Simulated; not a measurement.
# InS (Pnnm): how G0W0 depends on its starting point, part 2 of 2

Aim: G0W0 for InS (Pnnm) on several starting functionals, at one mesh, band count and screening cutoff.

G0W0 on several functionals, plane waves, PAW. Known limits of the many-body steps: not at the basis limit; no spin-orbit coupling; coarse k mesh.

So far. Step 2 (G0W0 on LDA): The gap on the mesh goes from 1.03 eV to 1.68 eV, a correction of +0.65 eV, though a band edge has moved to another state.

The database entry behind the starting cell differs from later determinations by our own check (old, unrefined inner coordinates), so it need not match the best structure at ambient conditions.

In doubt: masses and optical values from hybrid runs of this build are listed as unsure (steps 3, 4), which bears on the screening that GW takes from such a start.

## 3. G0W0 on HSE06

One-shot GW remembers its start. Another functional's orbitals and levels show by how much.

This step: G0W0 on HSE06, plane waves, PAW.

File input.yaml:

```yaml
crystal:
  lattice:
    - [4.443, 0.0, 0.0]
    - [0.0, 10.642, 0.0]
    - [0.0, 0.0, 3.94]
  atoms:
    - { symbol: In, position: [0.125, 0.121, 0.0] }
    - { symbol: In, position: [0.875, 0.879, 0.0] }
    - { symbol: In, position: [0.625, 0.379, 0.5] }
    - { symbol: In, position: [0.375, 0.621, 0.5] }
    - { symbol: S, position: [0.995, 0.355, 0.0] }
    - { symbol: S, position: [0.005, 0.645, 0.0] }
    - { symbol: S, position: [0.495, 0.145, 0.5] }
    - { symbol: S, position: [0.505, 0.855, 0.5] }
kpoints:
  mp_grid: { grid: [4, 2, 4] }
hamiltonian:
  xc: hse06
scf:
  occupations: { method: fixed }
gw:
  n_empty_bands: 1021
  ecut_chi: 180.0
  qp_bands: [v2, c2]
  qp_kpoints: band_edges
  screening: { model: contour_deformation }
```

Run with:

```
dft run input.yaml --threads 3 --pin off --max-ram 92160MiB --backend cuda --events-out ev --progress --plain --runs-dir out --devices 1 --max-vram 13GiB  # rebuilt from the run's record
```

Numbers of over 12 decimals in the logs are rounded to 6 here.

The log of the run:

```text
GPUs: using 1 of 1 available (devices: 1).
[...]
davidson cushion auto → on  (no smearing: the cushion is to keep the highest requested band from converging to the state above it; pin scf.eigensolver.cushion to override)
[...]
GPU FFT provider: cuFFT
GPU libraries: cuBLAS 13.8.2, cuFFT 12.4.0, cuSOLVER 12.3.4
Crystal: 8 atoms, lattice volume = 186.293 Å³
Basis set: ecut = 420 eV, 3645 PW (Γ)
Bands: 46, of which v1, the nominal top of the filled ones, is band 38 counted from 1 (37 counted from 0)
Symmetry: 8 space group operations
[...]
k-points: 18 of 32
[...]
GPU buffer pool allocated for 58320 grid points (all kernels)
[...]
SCF iter   1: F=—  HF=-26003.557952 eV  |F-HF|=—  |Δ(HF+E_count)|=         —  Δρ=2.80e-3  dr2=3.54e-2  ethr=1.77e-3  ⟨swp⟩=8.3  Hψ=4101  notcnv=0
[...]
SCF iter   4: F=-26003.552934 eV  HF=-26003.552947 eV  |F-HF|=1.36e-5  |Δ(HF+E_count)|=   2.90e-4  Δρ=1.14e-4  dr2=3.38e-5  ethr=2.95e-7  ⟨swp⟩=3.0  Hψ=2340  notcnv=0
SCF 1 stopped early in 4 iterations: F = -26003.552934 eV  dr2 = 3.38e-5
[...]
GPU FFT provider: cuFFT
GPU libraries: cuBLAS 13.8.2, cuFFT 12.4.0, cuSOLVER 12.3.4
[...]
GPU buffer pool allocated for 58320 grid points (all kernels)
[...]
Free energy (F): -26021.706768 eV
Frozen-core exchange: fock
[...]
Internal energy: -26021.706768 eV  (E = F + TS)
E sigma→0 (E₀):  -26021.706768 eV
Fermi energy:    7.222881 eV
[...]
--- Band table (eV; the first three rows and the last of 18) ---
  k-point 0: bands = [... 34 lower, 5.2727, 5.8070, 5.9292, 6.3962, 9.3276, 10.4810, 11.2500]
  k-point 1: bands = [... 34 lower, 5.6339, 5.8655, 6.1706, 6.3122, 10.4624, 10.6065, 10.7521]
  k-point 2: bands = [... 34 lower, 6.0418, 6.0418, 6.4719, 6.4719, 9.9512, 9.9512, 11.0579]
  k-point 17: bands = [... 34 lower, 4.2975, 4.2975, 6.2047, 6.2047, 9.1166, 9.1166, 12.1595]
  guard bands above this table: 5 of the run's 46 bands. The solve was not asked for them (output.publish_guard_bands: true or output.eigenvalues: true publishes all)
[...]
0    37      5.9292   -18.4518     1.9212   -16.2824  0.7625     5.6801     5.6810  root
     0    38      6.3962   -16.4140     1.1265   -14.9819  0.7751     6.0894     6.0906  root
     0    39      9.3276   -10.8904    -3.5574   -14.3276  0.7977     9.2076     9.2074  root
     0    40     10.4810   -11.1272    -3.7993   -14.8483  0.7769    10.4030    10.4029  root
     2    37      6.4719   -15.4485     0.9548   -14.0804  0.7885     6.0566     6.0586  root
     2    38      6.4719   -15.4485     0.9548   -14.0804  0.7885     6.0566     6.0586  root
     2    39      9.9512    -7.4214    -3.6559   -10.9186  0.8069     9.7928     9.7925  root
     2    40      9.9512    -7.4214    -3.6559   -10.9186  0.8069     9.7928     9.7925  root
[...]
17    37      6.2047   -16.7714     1.4923   -14.9550  0.7731     5.8792     5.8806  root
    17    38      6.2047   -16.7714     1.4923   -14.9550  0.7731     5.8792     5.8806  root
    17    39      9.1166    -9.8558    -3.6944   -13.4594  0.8010     9.0260     9.0259  root
    17    40      9.1166    -9.8558    -3.6944   -13.4594  0.8010     9.0260     9.0259  root
```

The job ended after 4.4 min (1 × NVIDIA H100 80GB HBM3 (shared by 6 runs) with 3 threads of AMD EPYC 7R13 (Zen 3), shared host; peak memory 5.4 GiB; 5.7 min of CPU time).

Numbers from this step:

```yaml
bands_summed: 1059
rpa_eps_infinity_on_this_mesh_eigenvalues: 6.485, 6.686, 9.681
plane_waves_in_the_screening_matrix: 1043
q_points_in_the_mesh: 32
g0w0_gap_on_the_mesh: 2.105 eV
k_of_the_valence_top: -0.5, -0.5, 0
k_of_the_conduction_bottom: 0, -0.5, 0
starting_gap_on_the_mesh: 1.845 eV
z_at_the_valence_top: 0.7829
z_at_the_conduction_bottom: 0.7961
least_direct_g0w0_gap_on_the_computed_points: 2.930 eV
```

Against the run with 4×2×4 mesh, 1021 empty bands, screening to 180 eV on LDA, the gap moves by +0.43 eV, while the start moved by +0.82 eV.

## 4. G0W0 on PBE0

This step: G0W0 on PBE0, plane waves, PAW.

Changes to input.yaml since step 3:

```diff
@@ -17,3 +17,3 @@
 hamiltonian:
-  xc: hse06
+  xc: pbe0
 scf:
```

The log of the run:

```text
GPUs: using 1 of 1 available (devices: 1).
[...]
GPU FFT provider: cuFFT
GPU libraries: cuBLAS 13.8.2, cuFFT 12.4.0, cuSOLVER 12.3.4
Crystal: 8 atoms, lattice volume = 186.293 Å³
Basis set: ecut = 420 eV, 3645 PW (Γ)
Bands: 46, of which v1, the nominal top of the filled ones, is band 38 counted from 1 (37 counted from 0)
Symmetry: 8 space group operations
[...]
k-points: 18 of 32
[...]
2    39     10.2626    -7.3795    -3.5814   -10.5780  0.8201     9.8811     9.8798  root
     2    40     10.2626    -7.3795    -3.5814   -10.5780  0.8201     9.8811     9.8798  root
[...]
17    37      5.8503   -16.7869     1.4008   -15.3108  0.7893     5.7750     5.7751  root
    17    38      5.8503   -16.7869     1.4008   -15.3108  0.7893     5.7750     5.7751  root
    17    39      9.4341    -9.8242    -3.6356   -13.1297  0.8148     9.1048     9.1040  root
    17    40      9.4341    -9.8242    -3.6356   -13.1297  0.8148     9.1048     9.1040  root
[key lines of the parts left out:]
Free energy (F): -26019.673985 eV
Fermi energy:    6.882027 eV
```

It took 4.8 min on 1 × NVIDIA H100 80GB HBM3 (shared by 6 runs) with 3 threads; peak memory 5.1 GiB; 6.3 min of CPU time.

This step gave:

- bands summed: 1059
- RPA ε∞ on this mesh (eigenvalues): 5.797, 5.988, 8.238
- plane waves in the screening matrix: 1043
- G0W0 gap on the mesh: 2.262 eV
- k of the valence top: -0.5, -0.5, 0
- k of the conduction bottom: 0, -0.5, 0
- starting gap on the mesh: 2.485 eV
- least direct G0W0 gap on the computed points: 3.104 eV

Against the run with 4×2×4 mesh, 1021 empty bands, screening to 180 eV on HSE06, the gap moves by +0.16 eV, while the start moved by +0.64 eV.

## 5. Side by side

All on the 4×2×4 mesh with 1021 empty bands and screening to 180 eV. Times are wall times on 1 × NVIDIA H100 80GB HBM3 (shared by 6 runs) with 3 threads of AMD EPYC 7R13 (Zen 3), shared host, good to a factor of about two.

```
start  starting gap (eV)  shift (eV)  G0W0 gap (eV)  RPA ε∞ (harmonic mean)  Z (valence, conduction)     time
  LDA               1.03       +0.65           1.68                   10.75               0.75, 0.76     59 s
HSE06               1.84       +0.26           2.11                    7.37               0.78, 0.80  4.4 min
 PBE0               2.48       −0.22           2.26                    6.51               0.80, 0.81  4.8 min
```

The parts of the quasiparticle energy at the two band edges (eV; QP = start + Σx + Σc − Vxc):

```
  run               edge  start      Σx     Σc     Vxc     Z    QP
  LDA        valence top   7.33  -16.80   0.98  -15.43  0.75  6.94
  LDA  conduction bottom   8.41  -11.49  -3.31  -15.00  0.76  8.62
HSE06        valence top   7.22  -16.76   1.00  -15.41  0.78  6.87
HSE06  conduction bottom   9.07  -10.53  -3.44  -13.89  0.80  8.98
 PBE0        valence top   6.88  -16.79   0.94  -15.76  0.80  6.78
 PBE0  conduction bottom   9.37  -10.46  -3.41  -13.55  0.81  9.05
```

For a hybrid start, Vxc holds its share of exact exchange. Where G0W0 reorders the edges (LDA), the two states listed lie further apart at the start than the starting gap.

## 6. What came out

| Item | Value |
| --- | --- |
| G0W0@LDA | 1.68 eV (start 1.03 eV) |
| G0W0@HSE06 | 2.11 eV (start 1.84 eV) |
| G0W0@PBE0 | 2.26 eV (start 2.48 eV) |
| known limits | not at the basis limit; no spin-orbit coupling; coarse k mesh |

What this shows: The starting gaps span 1.46 eV and the G0W0 gaps 0.58 eV. Between LDA and PBE0, 0.58 eV of the 1.46 eV survives, 40 %. PBE0 screens less than LDA (ε∞ 6.51 against 10.75). Of the 0.58 eV by which its G0W0 gap is higher, the correlation part gives −0.06 eV, and exchange with the one-particle terms, which follow the orbitals, +0.64 eV. On PBE0 the correction is negative: that start lies above its own G0W0 value. The smallest correction, −0.22 eV, is on PBE0, the start nearest to reproducing itself, though another is as near within the errors. Bands and cutoff are finite, so the gap is not at the basis limit. The miss can reach some tenths of an eV and take either sign; the mesh is an error of its own. The 4×2×4 mesh is coarse for this cell (its supercell is 16 Å along the shortest edge). The RPA ε∞ on it, from the LDA start, is 9.07, 9.35 and 16.19; such meshes misread the long-range screening, most where the gap is narrow. The program warns that the mesh is coarse for exact exchange, which bears on the hybrid start's gap. The many-body steps are scalar-relativistic: spin-orbit coupling is not in them.

[Paths, hosts, dates, memory and timing lines, banners, echoed tables and standing remarks are left out of the program output.]

[Logs are printed without paths, hosts, clocks, repeated set-up lines and the standing remarks that a program may print on its own settings, such as how far it seeks lower states.]

[Runs of the session that timed out or met a known fault of the program may be left out.]

[Cells called generated may have been cut or substituted from an entry of the Crystallography Open Database or the Materials Project.]

[Hosts, paths, dates, database ids (printed as entryN), source tags and the programs' standing remarks are cut or masked in the printed files.]
